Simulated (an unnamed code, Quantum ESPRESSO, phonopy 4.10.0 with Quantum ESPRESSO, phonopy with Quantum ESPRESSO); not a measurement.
# BiBrO (P4/nmm): what a setting does to phonons from forces, part 2 of 3

Aim: how the phonons of BiBrO (P4/nmm) from displaced cells move with one setting.

Quantum ESPRESSO 7.5; DFT LDA, scalar-relativistic, plane waves, PseudoDojo norm-conserving pseudopotentials (first level; the others are named where they enter).

So far. Step 7 (Relaxing the atoms, Quantum ESPRESSO LDA): The free energy falls by 0.0 meV an atom, and the optimiser's largest gradient ends at 4.7e-4 eV/Å. Step 8 (Forces on displaced atoms, shift 0.005 Å): The largest force components lie between 0.014 and 0.063 eV/Å.

The database entry behind the starting cell differs from later determinations by our own check (0.1 to 0.3 % short, probably kX units), so it need not match the best structure at ambient conditions.

**9. Force constants by phonopy, shift 0.005 Å**

The input, phonons.py:

```python
import numpy as np
import phonopy

ph = phonopy.load('phonopy_disp.yaml', produce_fc=False, is_nac=False)
f = np.load('forces.npy')
ph.forces = f - f.mean(axis=1, keepdims=True)
ph.produce_force_constants()
ph.symmetrize_force_constants()
ph.run_qpoints([[0, 0, 0]])
print('THz', np.round(ph.qpoints.frequencies[0], 3))
ph.set_irreps([0, 0, 0], degeneracy_tolerance=0.05)
ph.show_irreps()
```

Started as:

```console
> python phonons.py
```

What it wrote:

```text
THz [-0.    -0.     0.     1.941  1.941  2.158  2.158  2.55   2.55   3.023
  3.173  4.781  8.472  8.472 11.478 12.8   12.8   13.734]

-------------------------------
  Irreducible representations
-------------------------------
q-point: [0. 0. 0.]
Point group: 4/mmm
Point group at q-point: 4/mmm

Original rotation matrices:

     1         2         3         4         5         6
 --------  --------  --------  --------  --------  --------
  1  0  0   0 -1  0  -1  0  0   0  1  0   1  0  0   0 -1  0
  0  1  0   1  0  0   0 -1  0  -1  0  0   0 -1  0  -1  0  0
  0  0  1   0  0  1   0  0  1   0  0  1   0  0 -1   0  0 -1

     7         8         9        10        11        12
 --------  --------  --------  --------  --------  --------
[...]
13        14        15        16
 --------  --------  --------  --------
 -1  0  0   0  1  0   1  0  0   0 -1  0
  0  1  0   1  0  0   0 -1  0  -1  0  0
  0  0  1   0  0  1   0  0  1   0  0  1

Transformation matrix:

 1.000  0.000  0.000
 0.000  1.000  0.000
 0.000  0.000  1.000

Rotation matrices after transformation matrix:

[...]
sgv       sgd       sgv       sgd
 --------  --------  --------  --------
 -1  0  0   0  1  0   1  0  0   0 -1  0
  0  1  0   1  0  0   0 -1  0  -1  0  0
  0  0  1   0  0  1   0  0  1   0  0  1

Character table:

  1 (  -0.000): Not found. Try adjusting tolerance value in IRREPS.
    ( 3,   0.0) ( 1,   0.0) ( 1, 180.0) ( 1,   0.0) ( 1, 180.0) ( 1, 180.0)
    ( 1, 180.0) ( 1, 180.0) ( 3, 180.0) ( 1, 180.0) ( 1,   0.0) ( 1, 180.0)
    ( 1,   0.0) ( 1,   0.0) ( 1,   0.0) ( 1,   0.0)

  4 (   1.941): Eu
    ( 2,   0.0) ( 0,   0.0) ( 2, 180.0) ( 0,   0.0) ( 0,   0.0) ( 0,   0.0)
[...]
( 0,   0.0) ( 0,   0.0) ( 0,   0.0) ( 0,   0.0)

  6 (   2.158): Eg
[...]
( 0,   0.0) ( 0,   0.0) ( 0,   0.0) ( 0,   0.0)

  8 (   2.550): Eg
[...]
10 (   3.023): A2u
[...]
11 (   3.173): A1g
[...]
12 (   4.781): A1g
[...]
13 (   8.472): Eu
[...]
15 (  11.478): B1g
[...]
16 (  12.800): Eg
[...]
( 0,   0.0) ( 0,   0.0) ( 0,   0.0) ( 0,   0.0)

 18 (  13.734): A2u
    ( 1,   0.0) ( 1,   0.0) ( 1,   0.0) ( 1,   0.0) ( 1, 180.0) ( 1, 180.0)
    ( 1, 180.0) ( 1, 180.0) ( 1, 180.0) ( 1, 180.0) ( 1, 180.0) ( 1, 180.0)
    ( 1,   0.0) ( 1,   0.0) ( 1,   0.0) ( 1,   0.0)
```

The highest optical mode goes from 458.1 cm⁻¹ in the first run to 458.1 cm⁻¹ in the same cell.

**10. Side by side: Quantum ESPRESSO LDA PseudoDojo 72, shift 0.001 A and Quantum ESPRESSO LDA PseudoDojo 72, shift 0.005 A**

Modes are matched by rank at each shared wavevector, so modes of unlike symmetry can be paired where their order differs.

Worked out from the results:

| Property | Result |
| --- | --- |
| root-mean-square difference | 0.08 cm⁻¹ |
| largest difference | 0.29 cm⁻¹ |

The 12 of 15 modes that differ most. Frequencies side by side:

```csv
q (reciprocal lattice),mode,"Quantum ESPRESSO LDA PseudoDojo 72, shift 0.001 A (cm⁻¹)","Quantum ESPRESSO LDA PseudoDojo 72, shift 0.005 A (cm⁻¹)"
0 0 0,4,64.76,64.76
0 0 0,6,71.95,71.98
0 0 0,7,71.95,71.98
0 0 0,8,85.05,85.06
0 0 0,9,85.05,85.06
0 0 0,10,100.8,100.8
0 0 0,11,105.8,105.8
0 0 0,12,159.2,159.5
0 0 0,15,382.9,382.9
0 0 0,16,426.9,427
0 0 0,17,426.9,427
0 0 0,18,458.1,458.1
```

The largest difference on the solved modes is 0.29 cm⁻¹, 0.063 % of the first level's highest frequency.

**11. Relaxing the atoms, Quantum ESPRESSO LDA**

The cell is kept, and the atoms are brought to rest at this level, so that the force constants belong to its own geometry. 

The input, relax.py:

```python
import os
import numpy as np
from ase.io import read, write
from ase.calculators.espresso import Espresso, EspressoProfile
from ase.constraints import FixSymmetry
from ase.optimize import BFGS

def calculator(label):
    return Espresso(profile=EspressoProfile(command='mpirun -n 4 pw.x -nk 4', pseudo_dir=os.path.abspath('pseudo')), directory=label,
                    pseudopotentials={'Bi': 'Bi.upf', 'Br': 'Br.upf', 'O': 'O.upf'}, kpts=(6, 6, 4),
                    input_data=dict(ecutwfc=72.0, ecutrho=288.0, occupations='smearing', smearing='gaussian', degauss=0.002, conv_thr=1e-10,
                                    mixing_beta=0.7, electron_maxstep=200, tprnfor=True, tstress=False))

atoms = read('POSCAR')
atoms.set_constraint(FixSymmetry(atoms, symprec=1e-3))
atoms.calc = calculator('relax')
opt = BFGS(atoms, trajectory='relax.traj')
if not opt.run(fmax=0.002, steps=80):
    raise RuntimeError('relaxation not converged')
print('cell', atoms.cell.cellpar().round(4), 'volume per atom', round(atoms.get_volume() / len(atoms), 4))
```

The input, POSCAR:

```
Bi Br O 
 1.0000000000000000
     3.9159999999999999    0.0000000000000000    0.0000000000000000
     0.0000000000000000    3.9159999999999999    0.0000000000000000
     0.0000000000000000    0.0000000000000000    8.0770000000000000
 Bi  Br  O  
   2   2   2
Direct
  0.0000000000000000  0.4999999999999999  0.1532528000000000
  0.4999999999999999  0.0000000000000000  0.8467472000000000
  0.0000000000000000  0.4999999999999999  0.6593404000000002
  0.4999999999999999  0.0000000000000000  0.3406596000000000
  0.0000000000000000  0.0000000000000000  0.0000000000000000
  0.4999999999999999  0.4999999999999999  0.0000000000000000
```

Started as:

```console
> python relax.py
```

What it wrote:

```text
[clock times left out]
Step          Energy          fmax
BFGS:    0    -6218.247469        0.000471
cell [ 3.916  3.916  8.077 90.    90.    90.   ] volume per atom 20.6435
```

No atom moved by 0.005 Å in the relaxation.

The free energy falls by 0.0 meV an atom, and the optimiser's largest gradient ends at 4.7e-4 eV/Å.

**12. Forces on displaced atoms, shift 0.05 Å**

The input, forces.py:

```python
import os
import numpy as np
from ase.io import read, write
from ase.calculators.espresso import Espresso, EspressoProfile
from glob import glob

def calculator(label):
    return Espresso(profile=EspressoProfile(command='mpirun -n 4 pw.x -nk 4', pseudo_dir=os.path.abspath('pseudo')), directory=label,
                    pseudopotentials={'Bi': 'Bi.upf', 'Br': 'Br.upf', 'O': 'O.upf'}, kpts=(6, 6, 4),
                    input_data=dict(ecutwfc=72.0, ecutrho=288.0, occupations='smearing', smearing='gaussian', degauss=0.002, conv_thr=1e-10,
                                    mixing_beta=0.7, electron_maxstep=200, tprnfor=True, tstress=False))

forces = []
for name in sorted(glob('POSCAR-*')):
    atoms = read(name, format='vasp')
    atoms.calc = calculator(name.replace('POSCAR', 'disp'))
    forces.append(atoms.get_forces())
    print(name, 'energy', round(atoms.get_potential_energy(), 6), 'eV  largest force', round(float(abs(forces[-1]).max()), 5), 'eV/A', flush=True)
np.save('forces.npy', np.array(forces))
```

POSCAR is that of step 11.

The input, displace.py:

```python
import phonopy
from phonopy.interface.calculator import read_crystal_structure, write_supercells_with_displacements

cell, info = read_crystal_structure('POSCAR', interface_mode='vasp')
ph = phonopy.Phonopy(cell, supercell_matrix=[1, 1, 1], primitive_matrix='P')
ph.generate_displacements(distance=0.05)
write_supercells_with_displacements('vasp', ph.supercell, ph.supercells_with_displacements)
ph.save('phonopy_disp.yaml')
print(len(ph.supercells_with_displacements), 'displaced supercells of', len(ph.supercell), 'atoms')
```

Started as:

```console
> python displace.py
> python forces.py
```

What it wrote:

```text
POSCAR-001 energy -6218.232844 eV  largest force 0.61247 eV/A
POSCAR-002 energy -6218.232193 eV  largest force 0.64424 eV/A
POSCAR-003 energy -6218.243677 eV  largest force 0.14851 eV/A
POSCAR-004 energy -6218.243861 eV  largest force 0.14179 eV/A
POSCAR-005 energy -6218.235603 eV  largest force 0.45185 eV/A
POSCAR-006 energy -6218.235178 eV  largest force 0.4613 eV/A
```

The largest force components lie between 0.14 and 0.64 eV/Å.

**13. From forces to phonons, shift 0.05 Å**

phonons.py is that of step 9.

Started as:

```console
> python phonons.py
```

What it wrote:

```text
THz [ 0.     0.     0.     1.957  1.957  2.173  2.173  2.558  2.558  3.026
  3.173  4.778  8.513  8.513 11.479 12.82  12.82  13.734]

-------------------------------
  Irreducible representations
-------------------------------
q-point: [0. 0. 0.]
Point group: 4/mmm
Point group at q-point: 4/mmm

Original rotation matrices:

     1         2         3         4         5         6
 --------  --------  --------  --------  --------  --------
  1  0  0   0 -1  0  -1  0  0   0  1  0   1  0  0   0 -1  0
  0  1  0   1  0  0   0 -1  0  -1  0  0   0 -1  0  -1  0  0
  0  0  1   0  0  1   0  0  1   0  0  1   0  0 -1   0  0 -1

     7         8         9        10        11        12
 --------  --------  --------  --------  --------  --------
[...]
13        14        15        16
 --------  --------  --------  --------
 -1  0  0   0  1  0   1  0  0   0 -1  0
  0  1  0   1  0  0   0 -1  0  -1  0  0
  0  0  1   0  0  1   0  0  1   0  0  1

Transformation matrix:

 1.000  0.000  0.000
 0.000  1.000  0.000
 0.000  0.000  1.000

Rotation matrices after transformation matrix:

[...]
sgv       sgd       sgv       sgd
 --------  --------  --------  --------
 -1  0  0   0  1  0   1  0  0   0 -1  0
  0  1  0   1  0  0   0 -1  0  -1  0  0
  0  0  1   0  0  1   0  0  1   0  0  1

Character table:

  1 (  -0.000): Not found. Try adjusting tolerance value in IRREPS.
    ( 3,   0.0) ( 1,   0.0) ( 1, 180.0) ( 1,   0.0) ( 1, 180.0) ( 1, 180.0)
    ( 1, 180.0) ( 1, 180.0) ( 3, 180.0) ( 1, 180.0) ( 1,   0.0) ( 1, 180.0)
    ( 1,   0.0) ( 1,   0.0) ( 1,   0.0) ( 1,   0.0)

  4 (   1.957): Eu
    ( 2,   0.0) ( 0,   0.0) ( 2, 180.0) ( 0,   0.0) ( 0,   0.0) ( 0,   0.0)
[...]
( 0,   0.0) ( 0,   0.0) ( 0,   0.0) ( 0,   0.0)

  6 (   2.173): Eg
[...]
( 0,   0.0) ( 0,   0.0) ( 0,   0.0) ( 0,   0.0)

  8 (   2.558): Eg
[...]
10 (   3.026): A2u
[...]
11 (   3.173): A1g
[...]
12 (   4.778): A1g
[...]
13 (   8.513): Eu
[...]
15 (  11.479): B1g
[...]
16 (  12.820): Eg
[...]
( 0,   0.0) ( 0,   0.0) ( 0,   0.0) ( 0,   0.0)

 18 (  13.734): A2u
    ( 1,   0.0) ( 1,   0.0) ( 1,   0.0) ( 1,   0.0) ( 1, 180.0) ( 1, 180.0)
    ( 1, 180.0) ( 1, 180.0) ( 1, 180.0) ( 1, 180.0) ( 1, 180.0) ( 1, 180.0)
    ( 1,   0.0) ( 1,   0.0) ( 1,   0.0) ( 1,   0.0)
```

The highest optical mode goes from 458.1 cm⁻¹ in the first run to 458.1 cm⁻¹ in the same cell.

**14. The two compared: Quantum ESPRESSO LDA PseudoDojo 72, shift 0.001 A and Quantum ESPRESSO LDA PseudoDojo 72, shift 0.05 A**

Modes are paired by rank here, not by symmetry.

Worked out from the results:

```
root-mean-square difference : 0.63 cm⁻¹
largest difference          : 1.35 cm⁻¹
```

The 12 of 15 modes that differ most. Frequencies side by side:

```csv
q (reciprocal lattice),mode,"Quantum ESPRESSO LDA PseudoDojo 72, shift 0.001 A (cm⁻¹)","Quantum ESPRESSO LDA PseudoDojo 72, shift 0.05 A (cm⁻¹)"
0 0 0,4,64.76,65.29
0 0 0,5,64.76,65.29
0 0 0,6,71.95,72.48
0 0 0,7,71.95,72.48
0 0 0,8,85.05,85.31
0 0 0,9,85.05,85.31
0 0 0,10,100.8,100.9
0 0 0,12,159.2,159.4
0 0 0,13,282.6,284
0 0 0,14,282.6,284
0 0 0,16,426.9,427.6
0 0 0,17,426.9,427.6
```

The largest difference on the solved modes is 1.35 cm⁻¹, 0.29 % of the first level's highest frequency.

**15. Atoms to rest in the given cell, Quantum ESPRESSO LDA**

The cell is kept, and the atoms are brought to rest at this level, so that the force constants belong to its own geometry. 

relax.py is that of step 11.

POSCAR is that of step 12.

Started as:

```console
> python relax.py
```

What it wrote:

```text
[clock times left out]
Step          Energy          fmax
BFGS:    0    -6218.247469        0.000471
cell [ 3.916  3.916  8.077 90.    90.    90.   ] volume per atom 20.6435
```

Hardly anything moved in the relaxation; the energy changed by under 0.2 meV an atom.

The free energy falls by 0.0 meV an atom, and the optimiser's largest gradient ends at 4.7e-4 eV/Å.

**16. Forces on displaced atoms, shift 0.1 Å**

forces.py is that of step 12.

POSCAR is that of step 15.

Changes to displace.py since step 12:

```diff
@@ -5,3 +5,3 @@
 ph = phonopy.Phonopy(cell, supercell_matrix=[1, 1, 1], primitive_matrix='P')
-ph.generate_displacements(distance=0.05)
+ph.generate_displacements(distance=0.1)
 write_supercells_with_displacements('vasp', ph.supercell, ph.supercells_with_displacements)
```

Started as:

```console
> python displace.py
> python forces.py
```

What it wrote:

```text
POSCAR-001 energy -6218.190319 eV  largest force 1.19213 eV/A
POSCAR-002 energy -6218.18486 eV  largest force 1.32094 eV/A
POSCAR-003 energy -6218.232036 eV  largest force 0.30282 eV/A
POSCAR-004 energy -6218.233247 eV  largest force 0.27881 eV/A
POSCAR-005 energy -6218.200807 eV  largest force 0.89408 eV/A
POSCAR-006 energy -6218.197398 eV  largest force 0.93217 eV/A
```

The largest force components lie between 0.28 and 1.3 eV/Å.

**17. Force constants by phonopy, shift 0.1 Å**

phonons.py is that of step 13.

Started as:

```console
> python phonons.py
```

What it wrote:

```text
THz [-0.     0.     0.     2.005  2.005  2.218  2.218  2.582  2.582  3.026
  3.177  4.778  8.635  8.635 11.479 12.886 12.886 13.734]

-------------------------------
  Irreducible representations
-------------------------------
q-point: [0. 0. 0.]
Point group: 4/mmm
Point group at q-point: 4/mmm

Original rotation matrices:

     1         2         3         4         5         6
 --------  --------  --------  --------  --------  --------
  1  0  0   0 -1  0  -1  0  0   0  1  0   1  0  0   0 -1  0
  0  1  0   1  0  0   0 -1  0  -1  0  0   0 -1  0  -1  0  0
  0  0  1   0  0  1   0  0  1   0  0  1   0  0 -1   0  0 -1

     7         8         9        10        11        12
 --------  --------  --------  --------  --------  --------
[...]
13        14        15        16
 --------  --------  --------  --------
 -1  0  0   0  1  0   1  0  0   0 -1  0
  0  1  0   1  0  0   0 -1  0  -1  0  0
  0  0  1   0  0  1   0  0  1   0  0  1

Transformation matrix:

 1.000  0.000  0.000
 0.000  1.000  0.000
 0.000  0.000  1.000

Rotation matrices after transformation matrix:

[...]
sgv       sgd       sgv       sgd
 --------  --------  --------  --------
 -1  0  0   0  1  0   1  0  0   0 -1  0
  0  1  0   1  0  0   0 -1  0  -1  0  0
  0  0  1   0  0  1   0  0  1   0  0  1

Character table:

  1 (  -0.000): Not found. Try adjusting tolerance value in IRREPS.
    ( 3,   0.0) ( 1,   0.0) ( 1, 180.0) ( 1,   0.0) ( 1, 180.0) ( 1, 180.0)
    ( 1, 180.0) ( 1, 180.0) ( 3, 180.0) ( 1, 180.0) ( 1,   0.0) ( 1, 180.0)
    ( 1,   0.0) ( 1,   0.0) ( 1,   0.0) ( 1,   0.0)

  4 (   2.005): Eu
    ( 2,   0.0) ( 0,   0.0) ( 2, 180.0) ( 0,   0.0) ( 0,   0.0) ( 0,   0.0)
[...]
( 0,   0.0) ( 0,   0.0) ( 0,   0.0) ( 0,   0.0)

  6 (   2.218): Eg
[...]
( 0,   0.0) ( 0,   0.0) ( 0,   0.0) ( 0,   0.0)

  8 (   2.582): Eg
[...]
10 (   3.026): A2u
[...]
11 (   3.177): A1g
[...]
12 (   4.778): A1g
[...]
13 (   8.635): Eu
[...]
15 (  11.479): B1g
[...]
16 (  12.886): Eg
[...]
( 0,   0.0) ( 0,   0.0) ( 0,   0.0) ( 0,   0.0)

 18 (  13.734): A2u
    ( 1,   0.0) ( 1,   0.0) ( 1,   0.0) ( 1,   0.0) ( 1, 180.0) ( 1, 180.0)
    ( 1, 180.0) ( 1, 180.0) ( 1, 180.0) ( 1, 180.0) ( 1, 180.0) ( 1, 180.0)
    ( 1,   0.0) ( 1,   0.0) ( 1,   0.0) ( 1,   0.0)
```

The highest optical mode goes from 458.1 cm⁻¹ in the first run to 458.1 cm⁻¹ in the same cell.

**18. The two compared: Quantum ESPRESSO LDA PseudoDojo 72, shift 0.001 A and Quantum ESPRESSO LDA PseudoDojo 72, shift 0.1 A**

Modes are paired by rank here, not by symmetry.

Worked out from the results:

```yaml
root_mean_square_difference: 2.53 cm⁻¹
largest_difference: 5.44 cm⁻¹
```

The 12 of 15 modes that differ most. Frequencies side by side:

```csv
q (reciprocal lattice),mode,"Quantum ESPRESSO LDA PseudoDojo 72, shift 0.001 A (cm⁻¹)","Quantum ESPRESSO LDA PseudoDojo 72, shift 0.1 A (cm⁻¹)"
0 0 0,4,64.76,66.88
0 0 0,5,64.76,66.88
0 0 0,6,71.95,74
0 0 0,7,71.95,74
0 0 0,8,85.05,86.12
0 0 0,9,85.05,86.12
0 0 0,10,100.8,101
0 0 0,12,159.2,159.4
0 0 0,13,282.6,288.1
0 0 0,14,282.6,288.1
0 0 0,16,426.9,429.8
0 0 0,17,426.9,429.8
```

The largest difference on the solved modes is 5.4 cm⁻¹, 1.2 % of the first level's highest frequency, between 283 and 288 cm⁻¹ as paired by rank.

**19. Relaxing the atoms, Quantum ESPRESSO LDA**

The cell is kept, and the atoms are brought to rest at this level, so that the force constants belong to its own geometry. 

relax.py is that of step 15.

POSCAR is that of step 16.

Started as:

```console
> python relax.py
```

What it wrote:

```text
[clock times left out]
Step          Energy          fmax
BFGS:    0    -6218.247469        0.000471
cell [ 3.916  3.916  8.077 90.    90.    90.   ] volume per atom 20.6435
```

Hardly anything moved in the relaxation; the energy changed by under 0.2 meV an atom.

The free energy falls by 0.0 meV an atom, and the optimiser's largest gradient ends at 4.7e-4 eV/Å.

(Continued in part 3 of 3.)

[Host names and launcher messages were left out of these logs when they were recorded.]

[Logs are printed without paths, hosts, clocks, repeated set-up lines and the standing remarks that a program may print on its own settings, such as how far it seeks lower states.]

[Hosts, paths, dates, database ids (printed as entryN), source tags and the programs' standing remarks are cut or masked in the printed files.]
